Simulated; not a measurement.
# What other settings do to the phonons of PbS (Galena, Fm-3m), part 2 of 3

Aim: a phonon run on PbS (Galena, Fm-3m) at the usual settings, then tests of other inputs against it.

DFT LDA, scalar-relativistic, plane waves, PAW; PAW set soft_1.

So far, highest frequency on the path or at a solved wavevector (cm⁻¹): step 3 (the dispersion) 243.

The database entry behind the starting cell differs from later determinations by our own check (about 0.1 % short), so it need not match the best structure at ambient conditions.

### 4. Test: SCF threshold 0.001 eV

The change under test: SCF threshold 0.001 eV. Left out, the threshold of a response run is 1e-10 eV or tighter, since second derivatives need a tighter ground state than energies do; the typed value is looser. Against the base run the input also has a 2×2×2 q mesh and a cap on SCF iterations.

File input.yaml:

```yaml
crystal:
  lattice:
    - [0.0, 2.9231464738, 2.9231464738]
    - [2.9231464738, 0.0, 2.9231464738]
    - [2.9231464738, 2.9231464738, 0.0]
  atoms:
    - { symbol: Pb, position: [0.0, 0.0, 0.0] }
    - { symbol: S, position: [0.5, 0.5, 0.5] }
kpoints:
  mp_grid: { grid: [12, 12, 12] }
hamiltonian:
  xc: lda
  pseudopotentials: { kind: paw, paw: { folder: soft_1 }, xc_functional: pbe }
scf:
  occupations: { method: gaussian, width: 0.01 }
  max_iter: 50
  convergence: { dr2_threshold: 0.001 }
output:
  eigenvalues: true
phonons:
  method: dfpt
  qmesh: [2, 2, 2]
  temperatures: { t_max: 1000, t_step: 50 }
  qpath:
    path:
      - [[0.0, 0.0, 0.0], [0.5, 0.0, 0.5], [0.625, 0.25, 0.625]]
      - [[0.375, 0.375, 0.75], [0.0, 0.0, 0.0], [0.5, 0.5, 0.5], [0.5, 0.25, 0.75], [0.5, 0.0, 0.5]]
    npoints: 10
```

Command:

```bash
dft run input.yaml --threads 4 --pin off --max-ram 10240MiB --backend cpu --events-out ev --progress --plain --runs-dir out
```

Numbers of over 12 decimals in the logs are rounded to 6 here.

The log of the run:

```text
[...]
Crystal: 2 atoms, lattice volume = 49.955 Å³
Basis set: ecut = 420 eV, 941 PW (Γ), exchange–correlation on 60×60×60 points (8 copies of the dense FFT grid, shifted against one another)
Bands: 14, of which v1, the nominal top of the filled ones, is band 10 counted from 1 (9 counted from 0)
Symmetry: 48 space group operations
k-points: 72 of 1728
[...]
SCF iter   1: F=—  HF=-12474.979161 eV  |F-HF|=—  |Δ(HF+E_count)|=         —  Δρ=2.79e-2  dr2=8.29e-1  ethr=3.10e-3  ⟨swp⟩=7.2  Hψ=6668  notcnv=0
[...]
SCF iter   6: F=-12474.742619 eV  HF=-12474.742619 eV  |F-HF|=3.81e-8  |Δ(HF+E_count)|=   2.88e-7  Δρ=6.56e-6  dr2=3.78e-8  ethr=6.23e-9  ⟨swp⟩=8.9  Hψ=7891  notcnv=0
SCF 1 converged in 6 iterations: F = -12474.742619 eV  dr2 = 3.78e-8
[...]
SCF iter   6: F=-12474.742619 eV  HF=-12474.742619 eV  |F-HF|=3.64e-12  |Δ(HF+E_count)|=  1.82e-12  Δρ=2.75e-9  dr2=4.07e-15  ethr=1.00e-12  ⟨swp⟩=1.0  Hψ=2339  notcnv=0
SCF 2 converged in 6 iterations: F = -12474.742619 eV  dr2 = 4.07e-15
k-points: 163 of 1728 (irreducible under 8 space group operations, time reversal used)
[...]
SCF iter   3: F=-12474.742619 eV  HF=-12474.742619 eV  |F-HF|=3.64e-11  |Δ(HF+E_count)|=  1.02e-10  Δρ=4.87e-7  dr2=5.59e-11  ethr=1.00e-12  ⟨swp⟩=5.8  Hψ=11754  notcnv=0
SCF 3 converged in 3 iterations: F = -12474.742619 eV  dr2 = 5.59e-11
[...]
Bands: 11, of which v1, the nominal top of the filled ones, is band 10 counted from 1 (9 counted from 0)
k-points: 280
[...]
Eigensolver: Dense (280 Hₖ)
SCF iter   1: F=—  HF=-12474.741222 eV  |F-HF|=—  |Δ(HF+E_count)|=         —  Δρ=9.77e-5  dr2=8.07e-7  ethr=1.00e-1
[...]
SCF iter   3: F=-12474.741222 eV  HF=-12474.741222 eV  |F-HF|=4.81e-9  |Δ(HF+E_count)|=   3.30e-8  Δρ=8.24e-6  dr2=8.94e-9  ethr=9.33e-10
SCF 1 converged in 3 iterations: F = -12474.741222 eV  dr2 = 8.94e-9
[...]
SCF converged after 6 iterations
Free energy (F): -12474.742619 eV
[...]
Internal energy: -12474.742619 eV  (E = F + TS)
E sigma→0 (E₀):  -12474.742619 eV
Fermi energy:    9.020214 eV
[...]
--- Band table (eV; the first three rows and the last of 72) ---
  k-point 0: bands = [... 6 lower, 2.8977, 6.5879, 6.5879, 6.5879, 14.1542, 14.1542, 14.1542, 15.4778]
  k-point 1: bands = [... 6 lower, 2.6503, 6.6088, 6.6088, 6.7769, 13.4291, 13.7115, 13.7115, 15.4758]
  k-point 2: bands = [... 6 lower, 2.0432, 6.6706, 6.6706, 7.2108, 12.2475, 12.8666, 12.8666, 15.4276]
  k-point 71: bands = [... 6 lower, 0.7004, 4.1554, 4.1554, 7.8581, 10.9791, 13.5208, 13.5208, 17.0726]
[...]
ASR residual: 7.324e-3 → 0.000e0 eV/Å²; symmetrization residual: 2.614e-7 eV/Å²
  ASR residual per site (eV/Å²): 7.32e-3 4.18e-3
  Γ frequencies (cm⁻¹): 0.00 0.00 0.00 62.02 62.02 62.02
[...]
ε∞ (high-frequency dielectric tensor):
       25.860841     0.000000     0.000000
        0.000000    25.860841    -0.000000
        0.000000    -0.000000    25.860841
[...]
Born effective charges Z* (e; rows j = field, columns β = displacement):
    site 0:
         4.42101    0.00000   -0.00000
        -0.00000    4.42101   -0.00000
         0.00000    0.00000    4.42101
    site 1:
        -4.42101   -0.00000    0.00000
         0.00000   -4.42101    0.00000
        -0.00000   -0.00000   -4.42101
  Z* charge neutrality: 5.142e-3 e pre-enforcement
[...]
optical modes at Γ without the LO–TO term, one row a degenerate level:
      ω (cm⁻¹)  modes    IR ((D/Å)²/amu)
         62.02      3            48.7240
  optical modes at Γ + LO–TO along q̂ = [1.0000, 0.0000, 0.0000]:
      ω (cm⁻¹)  modes    IR ((D/Å)²/amu)
         62.02      2            32.4827
        175.10      1            16.2413
  optical modes at Γ + LO–TO along q̂ = [0.0000, 1.0000, 0.0000]:
      ω (cm⁻¹)  modes    IR ((D/Å)²/amu)
         62.02      2            32.4827
        175.10      1            16.2413
  optical modes at Γ + LO–TO along q̂ = [0.0000, 0.0000, 1.0000]:
      ω (cm⁻¹)  modes    IR ((D/Å)²/amu)
         62.02      2            32.4827
        175.10      1            16.2413
--- Phonons (arbitrary-q DFPT): 3 irreducible q on the 2×2×2 mesh ---
[...]
interpolated dispersion: 63 rows × 6 modes
[...]
```

It took 39 s on 4 threads of Intel Xeon Platinum 8488C (Sapphire Rapids), shared host; peak memory 1.4 GiB; 2.4 min of CPU time.

Numbers from this step:

```yaml
gap_on_the_k_mesh: 0.07220 eV
sum_rule_residual_before_enforcement: 0.007324 eV/Å²
miss_of_the_charge_sum_rule: 0.005142 e
estimated_error_of_the_dielectric_tensor: 0.09593
estimated_error_of_the_born_charges: 0.01843 e
highest_frequency_on_the_path_or_at_a_solved_wavevector: 238.1 cm⁻¹
mean_frequency: 114.3 cm⁻¹
debye_temperature_second_moment: 238 K
logarithmic_mean_frequency: 98.6 cm⁻¹
highest_optical_mode_at_the_zone_centre_no_lo_to_term: 62.02 cm⁻¹
lowest_optical_zone_centre_mode: 62.02 cm⁻¹
mean_high_frequency_dielectric_constant: 25.86
largest_born_charge_third_of_the_trace: 4.421 e
top_of_the_zone_centre_spectrum_with_the_field: 175.1 cm⁻¹
lowest_mode_on_the_q_mesh_acoustic_modes_at_gamma_apart: 41.35 cm⁻¹
zero_point_energy_per_atom: 21.25 meV
```

Frequencies (cm⁻¹) solved at each irreducible wavevector; negative means imaginary. Frequencies by wavevector, by row:

| q in reciprocal lattice units | star | mode 1 | mode 2 | mode 3 | mode 4 | mode 5 | mode 6 |
| --- | --- | --- | --- | --- | --- | --- | --- |
| 0 0 0 | 1 | 0 | 0 | 0 | 62 | 62 | 62 |
| 0 0 -0.5 | 4 | 55.9 | 55.9 | 108.8 | 204.3 | 204.3 | 238.1 |
| 0 -0.5 -0.5 | 3 | 41.4 | 41.4 | 61.7 | 87.5 | 109.1 | 109.1 |

Without the LO-TO term. Patterns of degenerate modes are one choice out of their space. Modes at Γ, with each element's share of the kinetic energy:

| mode | frequency (cm⁻¹) | symmetry | Pb % | S % |
| --- | --- | --- | --- | --- |
| 1 | 0.0 | acoustic | 87 | 13 |
| 2 | 0.0 | acoustic | 87 | 13 |
| 3 | 0.0 | acoustic | 87 | 13 |
| 4 | 62.0 | T1u | 13 | 87 |
| 5 | 62.0 | T1u | 13 | 87 |
| 6 | 62.0 | T1u | 13 | 87 |

With SCF threshold 0.001 eV the modes at Γ move by less than 0.1 cm⁻¹. The program converged the ground state far past the typed threshold, as a response run does, so the frequencies hardly move; the sum-rule residuals can still show it.

### 5. Test: a typed displacement of 0.08 Å

The change under test: a typed displacement of 0.08 Å. A short step drowns in force noise and a long one picks up anharmonic terms. Against the base run the input also has finite displacements, to which this key belongs, in place of linear response, in a 2×2×2 supercell.

Edit input.yaml of step 4 so:

```diff
@@ -15,4 +15,2 @@
   occupations: { method: gaussian, width: 0.01 }
-  max_iter: 50
-  convergence: { dr2_threshold: 0.001 }
 output:
@@ -20,4 +18,4 @@
 phonons:
-  method: dfpt
-  qmesh: [2, 2, 2]
+  method: fd
+  supercell: [2, 2, 2]
   temperatures: { t_max: 1000, t_step: 50 }
@@ -28 +26,2 @@
     npoints: 10
+  amplitude: 0.08
```

The log of the run:

```text
[...]
Crystal: 16 atoms, lattice volume = 399.643 Å³
Basis set: ecut = 420 eV, 7799 PW (Γ)
Bands: 93, of which v1, the nominal top of the filled ones, is band 80 counted from 1 (79 counted from 0)
Symmetry: 384 space group operations
k-points: 16 of 216
[...]
SCF iter   1: F=—  HF=-99797.940948 eV  |F-HF|=—  |Δ(HF+E_count)|=         —  Δρ=9.56e-8  dr2=1.44e-11  ethr=6.25e-12  ⟨swp⟩=3.0  Hψ=3809  notcnv=0
[...]
SCF iter   2: F=-99797.940948 eV  HF=-99797.940948 eV  |F-HF|=1.46e-11  |Δ(HF+E_count)|=  2.91e-11  Δρ=5.09e-8  dr2=4.09e-12  ethr=1.00e-12  ⟨swp⟩=2.8  Hψ=2900  notcnv=0
SCF 1 converged in 2 iterations: F = -99797.940948 eV  dr2 = 4.09e-12
[...]
WARN: the harmonic batch is taken at displacements of 0.04 Å and a dr2 threshold of 1.0e-9 eV from here on, in place of the typed 0.08 Å and 1.0e-9 eV, a step that its levels, its solves or its constants may not bear out (scf.occupations.method, Limitations)
SCF iter   1: F=—  HF=-99797.940948 eV  |F-HF|=—  |Δ(HF+E_count)|=         —  Δρ=9.56e-8  dr2=1.44e-11  ethr=6.25e-12  ⟨swp⟩=3.0  Hψ=3809  notcnv=0
SCF iter   2: F=-99797.940948 eV  HF=-99797.940948 eV  |F-HF|=1.46e-11  |Δ(HF+E_count)|=  2.91e-11  Δρ=5.09e-8  dr2=4.09e-12  ethr=1.00e-12  ⟨swp⟩=2.8  Hψ=2900  notcnv=0
SCF 2 converged in 2 iterations: F = -99797.940948 eV  dr2 = 4.09e-12
Crystal: 2 atoms, lattice volume = 49.955 Å³
Basis set: ecut = 420 eV, 941 PW (Γ), exchange–correlation on 60×60×60 points (8 copies of the dense FFT grid, shifted against one another)
Bands: 14, of which v1, the nominal top of the filled ones, is band 10 counted from 1 (9 counted from 0)
Symmetry: 48 space group operations
k-points: 72 of 1728
[...]
SCF iter   6: F=-12474.742619 eV  HF=-12474.742619 eV  |F-HF|=0.00e0  |Δ(HF+E_count)|=  1.82e-12  Δρ=2.89e-8  dr2=2.50e-13  ethr=1.00e-12  ⟨swp⟩=1.0  Hψ=2340  notcnv=0
SCF 3 converged in 6 iterations: F = -12474.742619 eV  dr2 = 2.50e-13
[...]
k-points: 163 of 1728 (irreducible under 8 space group operations, time reversal used)
[...]
SCF iter   3: F=-12474.742619 eV  HF=-12474.742619 eV  |F-HF|=3.64e-11  |Δ(HF+E_count)|=  8.91e-11  Δρ=4.98e-7  dr2=5.80e-11  ethr=1.00e-12  ⟨swp⟩=5.7  Hψ=11780  notcnv=0
SCF 4 converged in 3 iterations: F = -12474.742619 eV  dr2 = 5.80e-11
[...]
Bands: 11, of which v1, the nominal top of the filled ones, is band 10 counted from 1 (9 counted from 0)
k-points: 280
[...]
Eigensolver: Dense (280 Hₖ)
SCF iter   1: F=—  HF=-12474.741222 eV  |F-HF|=—  |Δ(HF+E_count)|=         —  Δρ=9.77e-5  dr2=8.07e-7  ethr=1.00e-1
[...]
SCF iter   3: F=-12474.741222 eV  HF=-12474.741222 eV  |F-HF|=4.83e-9  |Δ(HF+E_count)|=   3.30e-8  Δρ=8.25e-6  dr2=8.95e-9  ethr=9.34e-10
SCF 1 converged in 3 iterations: F = -12474.741222 eV  dr2 = 8.95e-9
[...]
Symmetry: 8 space group operations
k-points: 30 of 216 (time reversal used)
[...]
SCF iter   8: F=-99797.938443 eV  HF=-99797.938443 eV  |F-HF|=7.28e-11  |Δ(HF+E_count)|=  2.91e-11  Δρ=1.00e-7  dr2=6.63e-11  ethr=1.00e-12  ⟨swp⟩=5.5  Hψ=10578  notcnv=0
SCF 2 converged in 8 iterations: F = -99797.938443 eV  dr2 = 6.63e-11
[...]
SCF iter   8: F=-99797.938330 eV  HF=-99797.938330 eV  |F-HF|=0.00e0  |Δ(HF+E_count)|=  1.02e-10  Δρ=9.22e-8  dr2=4.56e-11  ethr=1.00e-12  ⟨swp⟩=5.9  Hψ=11446  notcnv=0
SCF 3 converged in 8 iterations: F = -99797.938330 eV  dr2 = 4.56e-11
[...]
the harmonic batch is solved at displacements of 0.02 Å and a dr2 threshold of 1.0e-9 eV too, to whose constants those of 0.04 Å and 1.0e-9 eV are held (scf.occupations.method, Limitations)
[...]
SCF 4 converged in 2 iterations: F = -99797.940948 eV  dr2 = 4.09e-12
[...]
SCF iter   7: F=-99797.940323 eV  HF=-99797.940323 eV  |F-HF|=7.28e-11  |Δ(HF+E_count)|=  1.31e-10  Δρ=1.19e-7  dr2=7.67e-11  ethr=1.00e-12  ⟨swp⟩=4.0  Hψ=12587  notcnv=0
SCF 5 converged in 7 iterations: F = -99797.940323 eV  dr2 = 7.67e-11
[...]
SCF iter   8: F=-99797.940296 eV  HF=-99797.940296 eV  |F-HF|=1.46e-11  |Δ(HF+E_count)|=  2.91e-11  Δρ=4.52e-8  dr2=9.64e-12  ethr=1.00e-12  ⟨swp⟩=5.0  Hψ=9543  notcnv=0
SCF 6 converged in 8 iterations: F = -99797.940296 eV  dr2 = 9.64e-12
the harmonic batch is taken at displacements of 0.02 Å and a dr2 threshold of 1.0e-9 eV from here on, in place of 0.04 Å and 1.0e-9 eV, a step that its levels, its solves or its constants may not bear out (scf.occupations.method, Limitations); of what is allowed (1 % of a squared frequency or a pattern's product, and what the solves leave) the two part by 7.68
[...]
SCF iter   1: F=—  HF=-99797.940948 eV  |F-HF|=—  |Δ(HF+E_count)|=         —  Δρ=9.56e-8  dr2=1.44e-11  ethr=6.25e-12  ⟨swp⟩=3.0  Hψ=3809  notcnv=0
SCF iter   2: F=-99797.940948 eV  HF=-99797.940948 eV  |F-HF|=1.46e-11  |Δ(HF+E_count)|=  2.91e-11  Δρ=5.09e-8  dr2=4.09e-12  ethr=1.00e-12  ⟨swp⟩=2.8  Hψ=2900  notcnv=0
SCF 7 converged in 2 iterations: F = -99797.940948 eV  dr2 = 4.09e-12
[...]
SCF iter   7: F=-99797.940792 eV  HF=-99797.940792 eV  |F-HF|=2.91e-11  |Δ(HF+E_count)|=  2.91e-11  Δρ=5.95e-8  dr2=1.95e-11  ethr=1.00e-12  ⟨swp⟩=5.0  Hψ=10181  notcnv=0
SCF 8 converged in 7 iterations: F = -99797.940792 eV  dr2 = 1.95e-11
[...]
SCF iter   7: F=-99797.940785 eV  HF=-99797.940785 eV  |F-HF|=1.46e-11  |Δ(HF+E_count)|=  1.31e-10  Δρ=6.89e-8  dr2=3.28e-11  ethr=1.00e-12  ⟨swp⟩=4.1  Hψ=11820  notcnv=0
SCF 9 converged in 7 iterations: F = -99797.940785 eV  dr2 = 3.28e-11
[...]
SCF iter   1: F=—  HF=-99797.940948 eV  |F-HF|=—  |Δ(HF+E_count)|=         —  Δρ=9.50e-8  dr2=1.41e-11  ethr=1.56e-12  ⟨swp⟩=3.0  Hψ=3809  notcnv=0
SCF iter   2: F=-99797.940948 eV  HF=-99797.940948 eV  |F-HF|=0.00e0  |Δ(HF+E_count)|=  2.91e-11  Δρ=5.14e-8  dr2=4.21e-12  ethr=1.00e-12  ⟨swp⟩=3.0  Hψ=3244  notcnv=0
SCF 10 converged in 2 iterations: F = -99797.940948 eV  dr2 = 4.21e-12
[...]
SCF iter   6: F=-99797.940909 eV  HF=-99797.940909 eV  |F-HF|=8.73e-11  |Δ(HF+E_count)|=  4.22e-10  Δρ=1.24e-7  dr2=9.09e-11  ethr=1.00e-12  ⟨swp⟩=4.0  Hψ=12467  notcnv=0
SCF 11 converged in 6 iterations: F = -99797.940909 eV  dr2 = 9.09e-11
[...]
SCF iter   6: F=-99797.940907 eV  HF=-99797.940907 eV  |F-HF|=1.02e-10  |Δ(HF+E_count)|=  1.16e-10  Δρ=1.09e-7  dr2=9.29e-11  ethr=1.00e-12  ⟨swp⟩=5.4  Hψ=10521  notcnv=0
SCF 12 converged in 6 iterations: F = -99797.940907 eV  dr2 = 9.29e-11
[...]
SCF converged after 2 iterations
Free energy (F): -99797.940948 eV
[...]
Internal energy: -99797.940948 eV  (E = F + TS)
E sigma→0 (E₀):  -99797.940948 eV
Fermi energy:    9.020207 eV
[...]
--- Band table (eV; the first three rows and the last of 16) ---
  k-point 0: bands = [... 76 lower, 8.9841, 8.9841, 8.9841, 8.9841, 9.0563, 9.0563, 9.0563, 9.0563, ... 9 higher]
  k-point 1: bands = [... 76 lower, 8.3490, 8.3490, 8.3490, 8.5694, 9.5678, 9.5821, 9.5821, 9.5821, ... 9 higher]
  k-point 2: bands = [... 76 lower, 7.3964, 7.3964, 7.3964, 8.1480, 10.2690, 10.5870, 10.5870, 10.5870, ... 9 higher]
  k-point 15: bands = [... 76 lower, 7.8467, 7.8467, 7.9499, 7.9499, 10.4362, 10.4362, 10.5472, 10.5472, ... 9 higher]
--- Phonons: 2 displaced members + reference (amplitude 0.005 Å, Σ member SCF iterations 12) ---
  symmetry images taken by strict's conditions (phonons.symmetry_images: auto; settled by no image being taken that strict refuses); asymmetry of the core-correction force 3.1e-14 eV/Å at the most on a site, 3.1e-13 eV/Å summed over every site of the supercell
  ASR residual: 5.022e-4 → 0.000e0 eV/Å²; symmetrization residual: 7.338e-5 eV/Å²
  largest component of a force at the reference: 2.9e-28 eV/Å
  ASR residual per site (eV/Å²): 4.01e-4 5.02e-4
  Γ frequencies (cm⁻¹): 0.00 0.00 0.00 62.08 62.08 62.08
[...]
ε∞ (high-frequency dielectric tensor):
       25.860837     0.000000    -0.000000
        0.000000    25.860837    -0.000000
       -0.000000    -0.000000    25.860837
[...]
Born effective charges Z* (e; rows j = field, columns β = displacement):
    site 0:
         4.42101    0.00000    0.00000
        -0.00000    4.42101   -0.00000
         0.00000   -0.00000    4.42101
    site 1:
        -4.42101   -0.00000   -0.00000
         0.00000   -4.42101    0.00000
        -0.00000    0.00000   -4.42101
  Z* charge neutrality: 5.142e-3 e pre-enforcement
[...]
optical modes at Γ without the LO–TO term, one row a degenerate level:
      ω (cm⁻¹)  modes    IR ((D/Å)²/amu)
         62.08      3            48.7240
  optical modes at Γ + LO–TO along q̂ = [1.0000, 0.0000, 0.0000]:
      ω (cm⁻¹)  modes    IR ((D/Å)²/amu)
         62.08      2            32.4827
        175.12      1            16.2413
  optical modes at Γ + LO–TO along q̂ = [0.0000, 1.0000, 0.0000]:
      ω (cm⁻¹)  modes    IR ((D/Å)²/amu)
         62.08      2            32.4827
        175.12      1            16.2413
  optical modes at Γ + LO–TO along q̂ = [0.0000, 0.0000, 1.0000]:
      ω (cm⁻¹)  modes    IR ((D/Å)²/amu)
         62.08      2            32.4827
        175.12      1            16.2413
[...]
```

Wall time 2.6 min (4 threads); peak memory 1.8 GiB; 10 min of CPU time.

This step gave:

```
atoms in the supercell                                  : 16
gap on the k-mesh                                       : 0.07218 eV
sum-rule residual before enforcement                    : 5.02e-4 eV/Å²
highest frequency on the path or at a solved wavevector : 238 cm⁻¹
highest optical mode at the zone centre (no LO-TO term) : 62.08 cm⁻¹
lowest optical zone-centre mode                         : 62.08 cm⁻¹
vibrational entropy at 300 K                            : 44.00 J/(mol atoms K)
```

Without the LO-TO term. Patterns of degenerate modes are one choice out of their space. The modes at Γ (shares of kinetic energy by element, %):

| mode | frequency (cm⁻¹) | symmetry | Pb % | S % |
| --- | --- | --- | --- | --- |
| 1 | 0.0 | acoustic | 87 | 13 |
| 2 | 0.0 | acoustic | 87 | 13 |
| 3 | 0.0 | acoustic | 87 | 13 |
| 4 | 62.1 | T1u | 13 | 87 |
| 5 | 62.1 | T1u | 13 | 87 |
| 6 | 62.1 | T1u | 13 | 87 |

With finite displacements and a typed displacement of 0.08 Å in place of linear response, the modes at Γ move by up to 0.1 cm⁻¹. The program judged the typed step too long and went on with 0.005 Å, as its log says.

[end of part 2 of 3]

[Logs are printed without paths, hosts, clocks, repeated set-up lines and the standing remarks that a program may print on its own settings, such as how far it seeks lower states.]

[Hosts, paths, dates, database ids (printed as entryN), source tags and the programs' standing remarks are cut or masked in the printed files.]
